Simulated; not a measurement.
# From LDA to G0W0: CsAuBr3 (I4/mmm), part 2 of 2

How far does one-shot GW move the LDA gap of CsAuBr3 (I4/mmm)?

LDA, then G0W0 on it, plane waves, PAW. Known limits of the many-body steps: finite bands, screening cutoff and k mesh; no spin-orbit coupling in G0W0; d shells not analysed.

So far. Step 2 (The LDA band structure): Over mesh and path the gap is 0.858 eV, from k = (-0.221, 0.221, 0.221) to k = (0.250, -0.250, 0.250). The least direct gap found is 0.884 eV, at k = (-0.221, 0.221, 0.221). On the 4×4×4 mesh alone the same run gives 0.897 eV, so that mesh misses an edge of LDA: 0.897 − 0.858 = +0.039 eV. Step 3 (G0W0 on the 4×4×4 mesh): Over all 13 irreducible mesh points the G0W0 gap is 1.614 eV, direct, at k = (0.250, -0.250, 0.250). The LDA gap of this run on the mesh is 0.901 eV.

In doubt: one-shot GW on d or f shells is unsure (step 3), so the values of those runs are not to be relied on; masses and optical values from hybrid runs of this build are listed as unsure (in some of the runs), which bears on the screening that GW takes from such a start.

### 4. Spin-orbit coupling in LDA

This run has two-component orbitals with spin-orbit coupling.

This step: DFT, LDA with spin-orbit coupling, plane waves, PAW.

input.yaml reads:

```yaml
crystal:
  lattice:
    - [-3.8796, 3.8796, 5.65395]
    - [3.8796, -3.8796, 5.65395]
    - [3.8796, 3.8796, -5.65395]
  atoms:
    - { symbol: Cs, position: [0.75, 0.25, 0.5] }
    - { symbol: Cs, position: [0.25, 0.75, 0.5] }
    - { symbol: Au, position: [0.0, 0.0, 0.0] }
    - { symbol: Au, position: [0.5, 0.5, 0.0] }
    - { symbol: Br, position: [0.222, 0.222, 0.444] }
    - { symbol: Br, position: [0.222, 0.778, 0.0] }
    - { symbol: Br, position: [0.778, 0.778, 0.556] }
    - { symbol: Br, position: [0.778, 0.222, 0.0] }
    - { symbol: Br, position: [0.7122, 0.7122, 0.0] }
    - { symbol: Br, position: [0.2878, 0.2878, 0.0] }
kpoints:
  mp_grid: { grid: [4, 4, 4] }
  band_path:
    path:
      - [0.0, 0.0, 0.0]
      - [0.0, 0.0, 0.5]
      - [0.25, 0.25, 0.25]
      - [0.0, 0.5, 0.0]
      - [0.5, 0.5, -0.5]
      - [0.36770908, 0.63229092, -0.36770908]
      - [-0.36770908, 0.36770908, 0.36770908]
      - [-0.23541817, 0.23541817, 0.5]
      - [-0.220625448, 0.220625448, 0.220625448]
      - [0.25, -0.25, 0.25]
    npoints: 1
hamiltonian:
  xc: lda
scf:
  occupations: { method: fermi_dirac, width: 0.02 }
  n_extra_bands: 14
magnetization:
  noncollinear: true
  spin_orbit: true
output:
  eigenvalues: true
```

Launch:

```bash
dft run input.yaml --threads 16 --pin off --max-ram 82944MiB --backend cuda --events-out ev --progress --plain --runs-dir out --devices 1 --max-vram 78GiB
```

Numbers of over 12 decimals in the logs are rounded to 6 here.

Output:

```text
[...]
GPUs: using 1 of 1 available (devices: 1).
[...]
non-collinear run that drives no moment, with spin-orbit: no starting moment large enough to seed its density (crystal.atoms[].spin), no starting occupations that ask for one, no magnetisation constraint and no magnetic field, so the semilocal B_xc is pinned to zero
[...]
Crystal: 10 atoms, lattice volume = 340.397 Å³
Basis set: ecut = 420 eV, 6639 PW (Γ)
Bands: 112, of which v1, the nominal top of the filled ones, is band 98 counted from 1 (97 counted from 0)
Symmetry: 16 space group operations + 16 with time reversal
[...]
k-points: 13 of 64
Projection manifold: j_resolved (fully-relativistic pseudo-atomic orbitals)
[...]
SCF iter   1: F=—  HF=-53000.245240 eV  |F-HF|=—  |Δ(HF+E_count)|=         —  Δρ=5.23e-2  dr2=2.01e1  dr2_m=0.00e0 (ungated)  ethr=3.10e-3  |M|=0.00e0 ∫|m|=0.00e0 μB  |m|>n=0.0e0 m-floor=0.0e0 τ_xc=0.0e0  β_m=0.30  ⟨swp⟩=11.4  Hψ=4184  notcnv=0  defer=12
[...]
spin=Noncollinear: Resta preconditioning applied to the charge; magnetization (m_x, m_y, m_z) channels mix plain (no charge-response kernel on spin).
SCF iter   2: F=—  HF=-52996.454061 eV  |F-HF|=—  |Δ(HF+E_count)|=    3.79e0  Δρ=2.54e-2  dr2=5.97e0  dr2_m=0.00e0 (ungated)  ethr=3.10e-3  |M|=0.00e0 ∫|m|=0.00e0 μB  |m|>n=0.0e0 m-floor=0.0e0 τ_xc=0.0e0  β_m=0.42  ⟨swp⟩=3.0  Hψ=1932  notcnv=0  defer=114
[...]
SCF iter   4: F=—  HF=-52993.853625 eV  |F-HF|=—  |Δ(HF+E_count)|=   6.85e-1  Δρ=5.37e-3  dr2=2.47e-1  dr2_m=0.00e0 (ungated)  ethr=1.50e-3  |M|=0.00e0 ∫|m|=0.00e0 μB  |m|>n=0.0e0 m-floor=0.0e0 τ_xc=0.0e0  β_m=0.58  ⟨swp⟩=3.8  Hψ=1340  notcnv=0  defer=122
[...]
SCF 1 converged in 10 iterations: F = -52993.756704 eV  dr2 = 1.92e-8
[...]
SCF converged after 10 iterations
[...]
E_paw        = -41680.940801  (= ΣΔE_a)
  E_vpaw       = -843.317109  (= ΣTr[D̂ρ^β])
  E_aug_tail   = 0.002314  (compensation charges beyond the density's cutoff)
  E_ewald      = -6119.742851
  E_core_change = 2.847912  (= ΣΔE_core)
  E_smearing   = -0.000000  (= −TS)
  E_closure    = -0.000000  (closes the sum)
  Σ components = -52993.756704   (vs F -52993.756704, Δ=0.00e0)
--- Band table (eV; the first three rows and the last of 13) ---
[...]
```

Elapsed: 2.8 s, on 1 × NVIDIA GB200 (shared by 2 runs) with 16 threads of Arm Neoverse V2, shared host; peak memory 1.5 GiB; 18 s of CPU time.

Numbers from this step:

- gap: 0.8162 eV
- valence top at: k = (-0.221, 0.221, 0.221)
- conduction bottom at: k = (0.250, -0.250, 0.250)
- least direct gap: 0.8441 eV

Over mesh and listed points the gap is 0.816 eV, from k = (-0.221, 0.221, 0.221) to k = (0.250, -0.250, 0.250). The least direct gap found is 0.844 eV, at k = (-0.221, 0.221, 0.221). On the 4×4×4 mesh alone the same run gives 0.851 eV, so that mesh misses an edge of LDA+SOC: 0.851 − 0.816 = +0.035 eV. LDA+SOC against LDA: 0.816 − 0.858 = −0.042 eV, with the same mesh, set of files (read in its fully relativistic form for the spin-orbit run) and cutoff, and both edges at the same k points. The spin-orbit run sees mesh and listed points alone, so its gap is an upper bound: the coupling can move an edge off these points, and the change over the zone, its sign included where it is small, is not known.

### 5. Side by side

Each gap is the least one over the points named; times are wall times on shared hosts, not benchmarks. A G0W0 time includes the run's own self-consistent start. Runs with listed points see these and the mesh alone, so an edge that moves elsewhere is missed. Rows marked * are further runs, not shown as steps, whose inputs differ from the G0W0 step on the same start in the columns given; solver thresholds can differ too.

| level | mesh | files, cutoff | bands summed, screening | points | gap (eV) | valence top | conduction bottom | least direct gap (eV) | time |
| --- | --- | --- | --- | --- | --- | --- | --- | --- | --- |
| LDA | 4×4×4 | soft_2 PAW, 420 eV | - | mesh and path | 0.858 | (-0.221, 0.221, 0.221) | (0.250, -0.250, 0.250) | 0.884 | 1.5 s |
| LDA+SOC | 4×4×4 | soft_2 PAW, 420 eV | - | mesh and listed points | 0.816 | (-0.221, 0.221, 0.221) | (0.250, -0.250, 0.250) | 0.844 | 2.8 s |
| G0W0@LDA* | 4×4×4 | hard PAW, 680 eV | 851, 100 eV | all 13 irreducible mesh points | 1.627 | (0.250, -0.250, 0.250) | (0.250, -0.250, 0.250) | 1.627 | 58 s |
| G0W0@LDA* | 4×4×4 | hard PAW, 680 eV | 1643, 160 eV | all 13 irreducible mesh points | 1.626 | (0.250, -0.250, 0.250) | (0.250, -0.250, 0.250) | 1.626 | 3.1 min |
| G0W0@LDA | 4×4×4 | hard PAW, 680 eV | 2952, 240 eV | all 13 irreducible mesh points | 1.614 | (0.250, -0.250, 0.250) | (0.250, -0.250, 0.250) | 1.614 | 8.4 min |
| G0W0@LDA* | 6×6×6 | hard PAW, 680 eV | 851, 100 eV | 25 of 30 irreducible mesh points | 1.662 | (0.167, -0.333, 0.333) | (0.167, -0.333, 0.333) | 1.662 | 7.6 min |

### 6. Outcome

```yaml
lda_gap_over_mesh_and_path: 0.858 eV, from k = (-0.221, 0.221, 0.221) to k = (0.250, -0.250, 0.250)
g0w0_lda_gap_over_all_13_irreducible_mesh_points: 1.614 eV, direct, at k = (0.250, -0.250, 0.250)
lda_soc_gap_over_mesh_and_listed_points: 0.816 eV
estimated_limit_in_bands_and_cutoff_on_this_mesh: 1.599 eV
gw_settings: 4×4×4 mesh, 2873 empty bands, screening to 240 eV, hard PAW files
known_limits: finite bands, screening cutoff and k mesh; no spin-orbit coupling in G0W0; d shells not analysed
```

Over all 13 irreducible mesh points the G0W0 gap is 1.614 eV, direct, at k = (0.250, -0.250, 0.250). The LDA gap of this run on the mesh is 0.901 eV. The two states that bound the G0W0 gap lie that far apart at the start, so the correction of the gap is 1.614 − 0.901 = +0.713 eV. The valence state moves by 4.627 − 5.177 = −0.550 eV and the conduction state by 6.241 − 6.078 = +0.163 eV, on the run's own scale; with 851 bands the edge states move by −0.221 and +0.505 eV, so the split between the edges depends on the bands and cutoff. Over mesh and path, LDA puts the valence top at k = (-0.221, 0.221, 0.221), where no G0W0 correction was computed. The G0W0 gap over the whole zone is therefore not known from this run; at its settings it can only be equal to or under the 1.614 eV found, and no correction is carried over from another point. For the start itself the gap is 0.858 eV over mesh and path and 0.901 eV on the mesh of the G0W0 run, in runs that differ in files (soft_2 PAW and hard PAW) and plane-wave cutoff (420 eV and 680 eV). From 851 bands and 100 eV to 2952 bands and 240 eV the gap moves by 1.614 − 1.627 = −0.013 eV (rung by rung 1.627, 1.626, 1.614 eV); bands and screening cutoff rise together, so their parts are not told apart. A line in one over the bands through the two highest rungs gives 1.614 + (1.614 − 1.626) × 1643 / (2952 − 1643) = 1.599 eV, and through the pair below 1.626 + (1.626 − 1.627) × 851 / (1643 − 851) = 1.625 eV. The two agree within 0.03 eV and the same two states bound the gap in each rung, so 1.599 eV is taken as an estimate of the limit on this mesh. With the 6×6×6 mesh in place of the 4×4×4 mesh and all else as in the G0W0@LDA row with 851 bands, the gap differs by 1.662 − 1.627 = +0.035 eV, and that of the start by 0.917 − 0.901 = +0.016 eV; an edge lies at another k point, so this need not be the shift of one pair of states. G0W0 on other starts in this series, not shown as steps and not all at these settings: 2.013 eV on HSE06 (4×4×4, hard PAW, 1643 bands, 160 eV). LDA+SOC against LDA: 0.816 − 0.858 = −0.042 eV, with the same mesh, set of files (read in its fully relativistic form for the spin-orbit run) and cutoff, and both edges at the same k points. The spin-orbit run sees mesh and listed points alone, so its gap is an upper bound: the coupling can move an edge off these points, and the change over the zone, its sign included where it is small, is not known. What spin-orbit coupling does to the G0W0 levels was not computed, so no sum with the G0W0 gap is formed. For the G0W0 step: the program marks 26 of the 78 corrected levels as in doubt (energies apart, Σc rises), neither edge state among them. The G0W0 runs are scalar-relativistic. One-shot GW is known to converge slowly in bands for compounds with shallow d shells. The cell holds Au; the filling of the d shell and its place against the gap were not analysed here. G0W0 is shown with one set of atomic data (hard PAW), so the error from the files is not known here.

[Paths, hosts, dates, memory and timing lines, banners, echoed tables and standing remarks are left out of the program output.]

[Logs are printed without paths, hosts, clocks, repeated set-up lines and the standing remarks that a program may print on its own settings, such as how far it seeks lower states.]

[Runs of the session that timed out or met a known fault of the program may be left out.]

[Cells called generated may have been cut or substituted from an entry of the Crystallography Open Database or the Materials Project.]

[Hosts, paths, dates, database ids (printed as entryN), source tags and the programs' standing remarks are cut or masked in the printed files.]

[Where an RPA ε∞ is given, it is that of the G0W0 mesh and is not shown converged in it. Names of k-points follow the symmetry that the program found, which can be lower than the space group named. Band edges on a path are those of the sampled points; other points can move an edge, and change direct to indirect where valleys lie close.]

[Hybrid gaps are those of their k-mesh and are not shown converged in it.]
